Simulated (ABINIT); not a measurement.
# Beyond one shot: SrTaNO2 (Pmm2), part 3 of 3

How far does self-consistency move the gap of SrTaNO2 (Pmm2)?

ABINIT 10.8.3; LDA and many-body steps on it, plane waves. Known limits of the many-body steps: not at the basis limit; no spin-orbit coupling; coarse k mesh.

So far. Step 10 (evGW, cycle 1): Against G0W0 in ABINIT (2×2×2 mesh, 64 bands, screening to 106.1 eV, Godby-Needs plasmon pole), the gap moves by +0.362 eV. Step 13 (evGW, cycle 2): Against the cycle before, the gap moves by +0.028 eV.

**14. Screening, 2×2×2 mesh, 64 bands, screening to 106.1 eV**

This step: RPA screening on LDA, plane waves, norm-conserving pseudopotentials.

Input file run.abi:

```
acell 3*1.0 Angstrom
rprim 
  4.055456000000 0.000000000000 0.000000000000
  0.000000000000 4.097852000000 0.000000000000
  0.000000000000 0.000000000000 4.075672000000
ntypat 4
znucl 38 73 7 8
natom 5
typat 1 2 3 4 4
xred 
  0.000000000000 0.000000000000 0.004458000000
  0.500000000000 0.500000000000 0.511321000000
  0.500000000000 0.000000000000 0.481143000000
  0.000000000000 0.500000000000 0.504843000000
  0.500000000000 0.500000000000 0.998236000000
pp_dirpath "pseudos"
pseudos "Sr.upf, Ta.upf, N.upf, O.upf"
ecut 36
ngkpt 2 2 2
nshiftk 1
shiftk 0 0 0
kptopt 1
chksymbreak 0
istwfk *1
occopt 1
irdwfk 1
optdriver 3
nband 64
ecuteps 3.9
inclvkb 2
awtr 1
symchi 1
gwcalctyp 10
mbpt_sciss 1.445 eV
nqptdm 1
qptdm 
  0 0 0
indata_prefix "in"
outdata_prefix "out"
tmpdata_prefix "tmp"
```

Command:

```console
$ OMP_NUM_THREADS=1 mpirun -n 8 abinit run.abi > log
```

Numbers of over 12 decimals in the logs are rounded to 6 here.

The log of the run:

```text
.Version 10.8.3 of ABINIT. v10.8.2 released Aug 2026.

 Symmetries : space group Pm m 2 (# 25); Bravais oP (primitive ortho.)
[... echo of the input left out ...]
== DATASET  1 ==================================================================
-   mpi_nproc: 8, omp_nthreads: 1 (-1 if OMP is not activated)

--- !DatasetInfo
iteration_state: {dtset: 1, }
dimensions: {natom: 5, nkpt: 8, mband: 64, nsppol: 1, nspinor: 1, nspden: 1, mpw: 4732, }
cutoff_energies: {ecut:  36.0, pawecutdg:  -1.0, }
[...]
[... chi0 elements left out ...]
 For q-point:  0.000010 0.000020 0.000030
  dielectric constant =  14.3225
  dielectric constant without local fields =  15.4338

  Average fulfillment of the sum rule on Im[epsilon] for q-point    1 :     50.11  [%]
[... wings left out ...]
== END DATASET(S) ==============================================================
================================================================================

 -outvars: echo values of variables after computation  --------
           etotal      0.0000000000E+00
            nband          64
             nkpt           8
          spgroup          25
 [... the other variables as echoed above ...]

 Calculation completed.
```

It took 7.6 s on 8 MPI ranks of Arm Neoverse V1, shared host; peak memory 1.3 GiB.

Numbers from this step:

| Item | Value |
| --- | --- |
| ε∞ with local fields, on this mesh, along the program's q direction | 14.32 |
| the same without local fields | 15.43 |
| plasma frequency | 28.54 eV |
| plane waves in the screening matrix | 171 |

This screening uses the functional's bands under a rigid shift, the mean opening of the cycle before.

**15. Screening, 2×2×2 mesh, 64 bands, screening to 106.1 eV**

This step: RPA screening on LDA from quasiparticle energies, plane waves, norm-conserving pseudopotentials.

Changes to run.abi since step 14:

```diff
@@ -32,7 +32,13 @@
 symchi 1
+irdqps 1
 gwcalctyp 10
-mbpt_sciss 1.445 eV
-nqptdm 1
+nqptdm 7
 qptdm 
-  0 0 0
+  0.5000000000 0.0000000000 0.0000000000
+  0.0000000000 0.5000000000 0.0000000000
+  0.5000000000 0.5000000000 0.0000000000
+  0.0000000000 0.0000000000 0.5000000000
+  0.5000000000 0.0000000000 0.5000000000
+  0.0000000000 0.5000000000 0.5000000000
+  0.5000000000 0.5000000000 0.5000000000
 indata_prefix "in"
```

Input file mrgscr.stdin:

```
2
merged
q0_SCR
out_SCR
1
```

Command:

```console
$ OMP_NUM_THREADS=1 mpirun -n 8 abinit run.abi > log; mrgscr < mrgscr.stdin
```

The log of the run:

```text
.Version 10.8.3 of ABINIT. v10.8.2 released Aug 2026.

 Symmetries : space group Pm m 2 (# 25); Bravais oP (primitive ortho.)
[... echo of the input left out ...]
== DATASET  1 ==================================================================
-   mpi_nproc: 8, omp_nthreads: 1 (-1 if OMP is not activated)

--- !DatasetInfo
iteration_state: {dtset: 1, }
dimensions: {natom: 5, nkpt: 8, mband: 64, nsppol: 1, nspinor: 1, nspden: 1, mpw: 4732, }
cutoff_energies: {ecut:  36.0, pawecutdg:  -1.0, }
[...]
q-point number  1        q = ( 0.500000, 0.000000, 0.000000) [r.l.u.]
--------------------------------------------------------------------------------
[... chi0 elements left out ...]
  Average fulfillment of the sum rule on Im[epsilon] for q-point    2 :     61.10  [%]

--------------------------------------------------------------------------------
  q-point number  2        q = ( 0.000000, 0.500000, 0.000000) [r.l.u.]
--------------------------------------------------------------------------------
[... chi0 elements left out ...]
  Average fulfillment of the sum rule on Im[epsilon] for q-point    3 :     61.48  [%]

 [... 5 further q-points ...]
```

Elapsed: 5.9 s, on 8 MPI ranks; peak memory 0.37 GiB.

Numbers from this step:

- plasma frequency: 28.54 eV
- plane waves in the screening matrix: 171

This screening reads the quasiparticle levels of the cycle before.

**16. evGW, cycle 3**

This step: evGW on LDA, plane waves, norm-conserving pseudopotentials.

Changes to run.abi since step 15:

```diff
@@ -26,12 +26,10 @@
 irdwfk 1
-optdriver 3
+optdriver 4
 nband 64
-ecuteps 3.9
-inclvkb 2
-awtr 1
-symchi 1
-irdqps 1
 gwcalctyp 10
-nqptdm 7
-qptdm 
+ecutsigx 36
+symsigma 1
+nkptgw 8
+kptgw 
+  0.0000000000 0.0000000000 0.0000000000
   0.5000000000 0.0000000000 0.0000000000
@@ -43,2 +41,15 @@
   0.5000000000 0.5000000000 0.5000000000
+bdgw 
+  12 24
+  12 24
+  12 24
+  12 24
+  12 24
+  12 24
+  12 24
+  12 24
+ecuteps 3.9
+irdscr 1
+ppmodel 1
+irdqps 1
 indata_prefix "in"
```

Command:

```console
$ OMP_NUM_THREADS=1 mpirun -n 8 abinit run.abi > log
```

The log of the run:

```text
.Version 10.8.3 of ABINIT. v10.8.2 released Aug 2026.

 Symmetries : space group Pm m 2 (# 25); Bravais oP (primitive ortho.)
[... echo of the input left out ...]
== DATASET  1 ==================================================================
-   mpi_nproc: 8, omp_nthreads: 1 (-1 if OMP is not activated)

--- !DatasetInfo
iteration_state: {dtset: 1, }
dimensions: {natom: 5, nkpt: 8, mband: 64, nsppol: 1, nspinor: 1, nspden: 1, mpw: 4732, }
cutoff_energies: {ecut:  36.0, pawecutdg:  -1.0, }
[...]
.  kptgw no:  3; Maximum DeltaE = (   0.001   0.000) for band index:  8
[...]
.  kptgw no:  7; Maximum DeltaE = (   0.000  -0.001) for band index:  2
.  kptgw no:  8; Maximum DeltaE = (  -0.009  -0.002) for band index:  1

== END DATASET(S) ==============================================================
================================================================================

 -outvars: echo values of variables after computation  --------
           etotal      0.0000000000E+00
            nband          64
             nkpt           8
          spgroup          25
 [... the other variables as echoed above ...]

 Calculation completed.
```

Elapsed: 19 s, on 8 MPI ranks; peak memory 2.2 GiB.

This step gave:

```yaml
quasiparticle_gap_on_the_mesh: 2.023 eV
gap_of_the_density_functional_on_the_mesh: 0.7105 eV
k_of_the_valence_top: 0, 0, 0.5
k_of_the_conduction_bottom: 0, 0, 0
least_direct_quasiparticle_gap_on_the_computed_points: 2.119 eV
```

Against the cycle before, the gap moves by +0.004 eV.

**17. Side by side**

Times are wall times on 8 MPI ranks of Arm Neoverse V1, shared host, good to a factor of about two. A run's time includes the screening step that it read.

| run | mesh | bands | screening cutoff (eV) | DFT gap (eV) | gap on the mesh (eV) | direct (eV) | ε∞ used | time |
| --- | --- | --- | --- | --- | --- | --- | --- | --- |
| G0W0 | 2×2×2 | 64 | 106.1 | 0.710 | 1.629 | 1.755 | 24.38 | 15 s |
| evGW0, cycle 1 | 2×2×2 | 64 | 106.1 | 0.710 | 1.800 | 1.917 | 24.38 | 29 s |
| evGW0, cycle 2 | 2×2×2 | 64 | 106.1 | 0.710 | 1.755 | 1.873 | 24.38 | 29 s |
| evGW0, cycle 3 | 2×2×2 | 64 | 106.1 | 0.710 | 1.754 | 1.873 | 24.38 | 29 s |
| evGW, cycle 1 | 2×2×2 | 64 | 106.1 | 0.710 | 1.991 | 2.088 | 15.31 | 32 s |
| evGW, cycle 2 | 2×2×2 | 64 | 106.1 | 0.710 | 2.019 | 2.115 | 14.42 | 33 s |
| evGW, cycle 3 | 2×2×2 | 64 | 106.1 | 0.710 | 2.023 | 2.119 | 14.32 | 33 s |

**18. What came out**

```json
{
 "G0W0": "1.629 eV",
 "evGW0, cycle 1": "1.800 eV",
 "evGW0, cycle 2": "1.755 eV",
 "evGW0, cycle 3": "1.754 eV",
 "evGW, cycle 1": "1.991 eV",
 "evGW, cycle 2": "2.019 eV",
 "evGW, cycle 3": "2.023 eV",
 "known limits": "not at the basis limit; no spin-orbit coupling; coarse k mesh"
}
```

**Reading.** Only the bands that the input lists are updated; the others, empty or deep, keep the functional's energies or take a rigid shift. The evGW loop starts from the last levels of evGW0, so its cycles and time come on top of those. evGW0 ends at 1.75 eV, +0.12 eV from G0W0, after 3 cycles that took 57 s beside the first screening; the last moved the gap by 0.001 eV. evGW ends at 2.02 eV, +0.39 eV from G0W0, after 3 cycles that took 98 s beside the first screening; the last moved the gap by 0.004 eV. The first cycle of evGW0 takes the full correction, without the factor Z, so it overshoots the one-shot value. Bands and cutoff are finite, so the gap is not at the basis limit. The miss can reach some tenths of an eV and take either sign; the mesh is an error of its own. The 2×2×2 mesh is coarse for this cell, which bears on the long-range parts of exchange and screening. In the updated screening the q = 0 part is built from Kohn-Sham bands under a rigid shift, the other q from the quasiparticle levels. The many-body steps are scalar-relativistic: spin-orbit coupling is not in them.

[Paths, hosts, dates, memory and timing lines, banners, echoed tables and standing remarks are left out of the program output.]

[Logs are printed without paths, hosts, clocks, repeated set-up lines and the standing remarks that a program may print on its own settings, such as how far it seeks lower states.]

[Runs of the session that timed out or met a known fault of the program may be left out.]

[Hosts, paths, dates, database ids (printed as entryN), source tags and the programs' standing remarks are cut or masked in the printed files.]

[G0W0 gaps are taken among the corrected bands and points alone; a level outside them can change the order at an edge.]

[Where the unnamed code stands beside ABINIT at settings called matched, ABINIT's density can come from a denser mesh and the files from another edition; pairs whose starting gaps differed by over 0.03 eV were left out, so agreement reads better than it is.]
